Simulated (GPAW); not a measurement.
# Dielectric function and optical constants of HgS (Metacinnabar)

Aim: the dielectric function of HgS (Metacinnabar), and the optical constants that follow from it.

Program: GPAW 26.7.0. Level of theory: DFT, LDA, plane-wave PAW (GPAW data sets), scalar-relativistic, RPA, optical limit. Results are calculated unless marked as measured.

## Step 1: The structure

It takes space group F-43m (No. 216, cubic). The conventional cell has a = 5.852 Å, b = 5.852 Å, c = 5.852 Å, α = 90.00°, β = 90.00°, γ = 90.00°. Nearest to Hg lie 4 S at 2.53 Å. Nearest to S lie 4 Hg at 2.53 Å. Farther neighbours and most contacts between anions are not listed.

Coordinates:

```cif
data_structure
_symmetry_space_group_name_H-M 'F-43m'
_symmetry_Int_Tables_number 216
_cell_length_a 5.8517
_cell_length_b 5.8517
_cell_length_c 5.8517
_cell_angle_alpha 90.000
_cell_angle_beta 90.000
_cell_angle_gamma 90.000
_cell_volume 200.38
loop_
_atom_site_label
_atom_site_type_symbol
_atom_site_symmetry_multiplicity
_atom_site_Wyckoff_symbol
_atom_site_fract_x
_atom_site_fract_y
_atom_site_fract_z
_atom_site_occupancy
Hg1 Hg 4 a 0.00000 0.00000 0.00000 1
S1 S 4 c 0.25000 0.25000 0.25000 1
```

## Step 2: Ground state

First the ground state: is it a metal or has it a gap?

This step: DFT, LDA, plane-wave PAW (GPAW data sets), scalar-relativistic, ground state (GPAW 26.7.0).

File gs.py:

```python
from ase import Atoms
from ase.dft.bandgap import bandgap
from gpaw import GPAW, PW, FermiDirac

atoms = Atoms(['Hg', 'S'],
              cell=[[0.000000000000, 2.925850000000, 2.925850000000],
                    [2.925850000000, 0.000000000000, 2.925850000000],
                    [2.925850000000, 2.925850000000, 0.000000000000]],
              scaled_positions=[[0.000000000000, 0.000000000000, 0.000000000000],
                                [0.750000000000, 0.750000000000, 0.750000000000]],
              pbc=[True, True, True])
atoms.calc = GPAW(mode=PW(450), xc='LDA', kpts={'size': (7, 7, 7), 'gamma': True},
                  occupations=FermiDirac(0.05), maxiter=150, txt='gs.txt')
print('energy (eV)', atoms.get_potential_energy())
print('Fermi level (eV)', atoms.calc.get_fermi_level())
print('valence electrons', atoms.calc.get_number_of_electrons())
print('gap (eV)', bandgap(atoms.calc, output=None)[0])
print('direct gap (eV)', bandgap(atoms.calc, direct=True, output=None)[0])
atoms.calc.write('gs.gpw')
```

On the command line:

```console
$ OMP_NUM_THREADS=1 python gs.py
```

Numbers of over 12 decimals in the logs are rounded to 6 here.

The log of the run:

```text
__  _  _
 | _ |_)|_||  |
 |__||  | ||/\| - 26.7.0

Versions:
  Python: 3.12.14
  ASE:    3.29.0
  Numpy:  2.5.5
  Scipy:  1.18.1
  Libxc:  7.0.0

Input parameters:
  mode=PW(ecut=450.000000),
  kpts=MonkhorstPack(size=(7, 7, 7), gamma=True),
  maxiter=150,
  occupations=Occupations(name='fermi-dirac', width=0.05, fixmagmom=False),
  xc=XC(name='LDA')

Diagonalizing LCAO Hamiltonian
Converting LCAO to pw mode

                     S

       Hg

Atoms  # Å, Bohr magnetons
|   | symbol |        x |        y |        z |    initial magnetic moments |
| 0 |     Hg | 0.000000 | 0.000000 | 0.000000 | ( 0.0000,  0.0000,  0.0000) |
| 1 |      S | 4.388775 | 4.388775 | 4.388775 | ( 0.0000,  0.0000,  0.0000) |

Unit cell  # Å
| periodic |        x |        y |        z |  lengths |    angles |
|      yes | 0.000000 | 2.925850 | 2.925850 | 4.137777 | 60.000000 |
|      yes | 2.925850 | 0.000000 | 2.925850 | 4.137777 | 60.000000 |
|      yes | 2.925850 | 2.925850 | 0.000000 | 4.137777 | 60.000000 |

Number of symmetries: 24
Symmetry operations  # r_c * U_cc + t_c -> r_c
|    | kind |            matrix            |
|  0 |  E   |  1, 0, 0,  0, 1, 0,  0, 0, 1 |
|  1 |  σ   |  1, 0, 0,  0, 0, 1,  0, 1, 0 |
|  2 |  σ   |  1, 0,-1,  0, 1,-1,  0, 0,-1 |
|  3 |  C3  |  1, 0,-1,  0, 0,-1,  0, 1,-1 |
|  4 |  C3  |  1,-1, 0,  0,-1, 1,  0,-1, 0 |
|  5 |  σ   |  1,-1, 0,  0,-1, 0,  0,-1, 1 |
|  6 |  σ   |  0, 1, 0,  1, 0, 0,  0, 0, 1 |
|  7 |  C3  |  0, 1, 0,  0, 0, 1,  1, 0, 0 |
|  8 |  C2  |  0, 1,-1,  1, 0,-1,  0, 0,-1 |
|  9 |  S4  |  0, 1,-1,  0, 0,-1,  1, 0,-1 |
| 10 |  C3  |  0, 0, 1,  1, 0, 0,  0, 1, 0 |
| 11 |  σ   |  0, 0, 1,  0, 1, 0,  1, 0, 0 |
| 12 |  S4  |  0, 0,-1,  1, 0,-1,  0, 1,-1 |
| 13 |  C3  |  0, 0,-1,  0, 1,-1,  1, 0,-1 |
| 14 |  S4  |  0,-1, 1,  1,-1, 0,  0,-1, 0 |
| 15 |  C2  |  0,-1, 1,  0,-1, 0,  1,-1, 0 |
| 16 |  C3  |  0,-1, 0,  1,-1, 0,  0,-1, 1 |
| 17 |  S4  |  0,-1, 0,  0,-1, 1,  1,-1, 0 |
| 18 |  S4  | -1, 1, 0, -1, 0, 1, -1, 0, 0 |
| 19 |  C3  | -1, 1, 0, -1, 0, 0, -1, 0, 1 |
| 20 |  C3  | -1, 0, 1, -1, 1, 0, -1, 0, 0 |
| 21 |  S4  | -1, 0, 1, -1, 0, 0, -1, 1, 0 |
| 22 |  σ   | -1, 0, 0, -1, 1, 0, -1, 0, 1 |
| 23 |  C2  | -1, 0, 0, -1, 0, 1, -1, 1, 0 |

BZ-sampling:
  Number of BZ points: 343
  Number of IBZ points: 20

  Monkhorst-Pack size: [7, 7, 7]
  Monkhorst-Pack shift: [0, 0, 0]

K-points  # in reciprocal-cell coordinates
|     |                                coordinates |     weight |
|   0 | (  0.00000000,   0.00000000,   0.00000000) | 0.00291545 |
|   1 | (  0.14285714,   0.14285714,   0.00000000) | 0.01749271 |
|   2 | (  0.14285714,   0.14285714,   0.14285714) | 0.02332362 |
|   3 | (  0.28571429,   0.14285714,   0.14285714) | 0.03498542 |
|   4 | (  0.28571429,   0.28571429,   0.00000000) | 0.01749271 |
|   5 | (  0.28571429,   0.28571429,   0.14285714) | 0.06997085 |
|   6 | (  0.28571429,   0.28571429,   0.28571429) | 0.02332362 |
|   7 | (  0.42857143,  -0.28571429,  -0.28571429) | 0.03498542 |
|   8 | (  0.42857143,   0.28571429,  -0.42857143) | 0.13994169 |
|   9 | (  0.42857143,   0.28571429,  -0.28571429) | 0.06997085 |
| ... |                                            |            |
|  19 | (  0.42857143,   0.42857143,   0.42857143) | 0.02332362 |

Plane wave coefficients: 1096
Cutoff: 450.000000 eV

Spin-components: 1 (collinear spins)
Bands:           16
Projectors:      11
Spin-degeneracy: 2
Datatype:        complex128

Parallelization:
  kpt:    1
  domain: 1
  band:   1

Density:
  Valence electrons: 24.0
  Components: 1
  Grid points: [21 21 21]
  Charge: 0.0  # |e|

Potential:
  Grid points: [21 21 21]

species:
  Hg:
    name:    Mercury
    id:
    Z:       80.0
    valence: 18
    core:    62
    charge:  0.0  # [|e|]
    compensation charges:
      type: gauss
      rc: 0.41  # [Å]
      lmax: 2
    cutoffs:
      filter: 2.17  # [Å]
      core: 2.06  # [Å]
    projectors
    | kind |    occ | energy [eV] | rcut [Å] |
    |   6s |  2.000 |      -7.094 |    1.307 |
    |   5p |  6.000 |     -66.817 |    1.291 |
    |   6p |  0.000 |      -1.195 |    1.291 |
    |   5d | 10.000 |     -10.099 |    1.302 |
    |    s |        |      20.118 |    1.307 |
    |    d |        |      17.112 |    1.302 |

    Using partial waves for Hg as LCAO basis

  S:
    name:    Sulfur
    id:
    Z:       16.0
    valence: 6
    core:    10
    charge:  0.0  # [|e|]
    compensation charges:
      type: gauss
      rc: 0.24  # [Å]
      lmax: 2
    cutoffs:
      filter: 1.77  # [Å]
      core: 1.66  # [Å]
    projectors
    | kind |    occ | energy [eV] | rcut [Å] |
    |   3s |  2.000 |     -17.278 |    0.974 |
    |   3p |  4.000 |      -7.106 |    0.979 |
    |    s |        |       9.933 |    0.974 |
    |    p |        |      20.105 |    0.979 |
    |    d |        |       0.000 |    0.900 |

    Using partial waves for S as LCAO basis

Reference energy: -543689.545023  # eV

eigensolver:
  PPCG
  Converge bands: occupied
  niter=2

density mixing:
  MSR1-Mixer
  Pratt-step length: 0.05
  Maximum mixing coefficient: 0.75
  Old densities: 10
  SVD Regularization: 0.005
  Good broyden scale: 1.0
  Trust region scale: 1.0
  Backstep threshold: 4.0
  History deletion threshold: 6.0
  Fourier metric: weight=20.0, sigma=0.015

occupation numbers:
  Fermi-Dirac:
    width: 0.0500  # eV

poisson solver:
  ecut: 3600.000000  # eV

xc functional:
  name: None

convergence criteria:
- Maximum [total energy] change in last 3 cyles: 0.0005 eV / valence electron
- Maximum integral of absolute [dens]ity change: 0.0001 electrons / valence electron
- Maximum integral of absolute [eigenst]ate change: 4e-08 eV^2 / valence electron
maximum number of iterations: 150

SCF iterations
|iter     |      energy | eigst |  dens |
|iter:   1||   -7.074961 | -0.09 |       |
|iter:   2||   -7.000146 | -1.88 | -1.33 |
|iter:   3||   -6.761456 | -1.55 | -1.38 |
|iter:   4||   -6.765760 | -2.60 | -1.87 |
|iter:   5||   -6.769715c| -3.31 | -2.24 |
|iter:   6||   -6.770161c| -4.62 | -3.01 |
|iter:   7||   -6.770208c| -5.34 | -3.58 |
|iter:   8||   -6.770208c| -6.85 | -4.24c|
|iter:   9||   -6.770208c| -7.72c| -4.89c|

Converged in 9 steps
SCF loop duration: 7.354 s (0.817 s/step)
Energy contributions relative to reference atoms: (reference = -543689.545023)

Energy contributions:
  Kinetic:          29.001963
  Coulomb:         -23.897300
  Zero:             -2.220477
  External:          0.000000
  Xc:               -9.654015
  Entropy:          -0.000757
  Spinorbit:         0.000000
  ----------------------------
  Free energy:      -6.770586
  Extrapolated:     -6.770208

dipole moment: (-17.343267, -17.343267, -17.343267)  # |e|*Ang

Fermi level: 4.169
Eigenvalues  # (at kpt = [0.000, 0.000, 0.000])
| band index |      eig [eV] | occ [0-2] |
|          0 |       -58.729 |     2.000 |
|        ... |               |           |
|          5 |        -3.111 |     2.000 |
|          6 |        -3.111 |     2.000 |
|          7 |        -2.224 |     2.000 |
|          8 |        -2.224 |     2.000 |
|          9 |         3.546 |     2.000 |
|         10 |         4.124 |     1.420 |
|         11 |         4.124 |     1.420 |
|         12 |         4.124 |     1.420 |
|         13 |         9.976 |     0.000 |
|         14 |         9.976 |     0.000 |
|         15 |         9.976 |     0.000 |

No gap
No difference between direct/indirect transitions

--- standard output ---
energy (eV) -6.770208
Fermi level (eV) 4.168914
valence electrons 24.0
gap (eV) 0.0
direct gap (eV) 0.0
```

Elapsed: 10 s, on 1 thread of Arm Neoverse V1, shared host; peak memory 0.14 GiB.

Numbers from this step:

```
energy       : -6.770 eV
Fermi energy : 4.169 eV
electrons    : 24
```

There are states at the Fermi level within the smearing, so the occupations stay smeared and the carriers get a Drude term.

## Step 3: Bands for the response

The response needs many more empty bands than the density does.

This step: DFT, LDA, plane-wave PAW (GPAW data sets), scalar-relativistic, bands at fixed density (GPAW 26.7.0).

File nscf.py:

```python
from ase.dft.bandgap import bandgap
from gpaw import GPAW, FermiDirac

calc = GPAW('gs.gpw').fixed_density(kpts={'size': (16, 16, 16), 'gamma': True}, nbands=44, convergence={'bands': 38},
                                    occupations=FermiDirac(0.05), txt='nscf.txt')
print('gap (eV)', bandgap(calc, output=None)[0])
print('direct gap (eV)', bandgap(calc, direct=True, output=None)[0])
print('top band over the Fermi level (eV)', min(calc.get_eigenvalues(kpt=k)[37] for k in range(len(calc.get_ibz_k_points()))) - calc.get_fermi_level())
calc.write('full.gpw', mode='all')
```

On the command line:

```console
$ OMP_NUM_THREADS=1 python nscf.py
```

The log of the run:

```text
Diagonalizing LCAO Hamiltonian
Converting LCAO to pw mode
convergence criteria:
- Maximum integral of absolute [eigenst]ate change: 4e-08 eV^2 / valence electron
maximum number of iterations: 150

SCF iterations
|iter     |      energy | eigst |  dens |
|iter:   1||             | +3.42 |       |
|iter:   2||             | +2.01 |       |
|iter:   3||             | +0.98 |       |
|iter:   4||             | -0.06 |       |
|iter:   5||             | -1.00 |       |
|iter:   6||             | -1.85 |       |
|iter:   7||             | -2.69 |       |
|iter:   8||             | -3.52 |       |
|iter:   9||             | -4.35 |       |
|iter:  10||             | -5.15 |       |
|iter:  11||             | -5.98 |       |
|iter:  12||             | -6.75 |       |
|iter:  13||             | -7.39 |       |
|iter:  14||             | -7.90c|       |
SCF steps: 14
  __  _  _
 | _ |_)|_||  |
 |__||  | ||/\| - 26.7.0

Versions:
  Python: 3.12.14
  ASE:    3.29.0
  Numpy:  2.5.5
  Scipy:  1.18.1
  Libxc:  7.0.0

Input parameters:
  mode=PW(ecut=450.000000),
  convergence={'bands': 38},
  gpts=array([21, 21, 21]),
  kpts=MonkhorstPack(size=(16, 16, 16), gamma=True),
  maxiter=150,
  nbands=44,
  occupations=Occupations(name='fermi-dirac', width=0.05, fixmagmom=False),
  parallel={},
  xc=XC(name='LDA')

--- standard output ---
gap (eV) 0.0
direct gap (eV) 0.0
top band over the Fermi level (eV) 30.984676
```

The job ended after 3.3 min (1 thread; peak memory 0.31 GiB).

[end of part 1 of 2]

[Machine, clock and banner lines and Python warnings are left out of the logs.]

[Logs are printed without paths, hosts, clocks, repeated set-up lines and the standing remarks that a program may print on its own settings, such as how far it seeks lower states.]

[Hosts, paths, dates, database ids (printed as entryN), source tags and the programs' standing remarks are cut or masked in the printed files.]
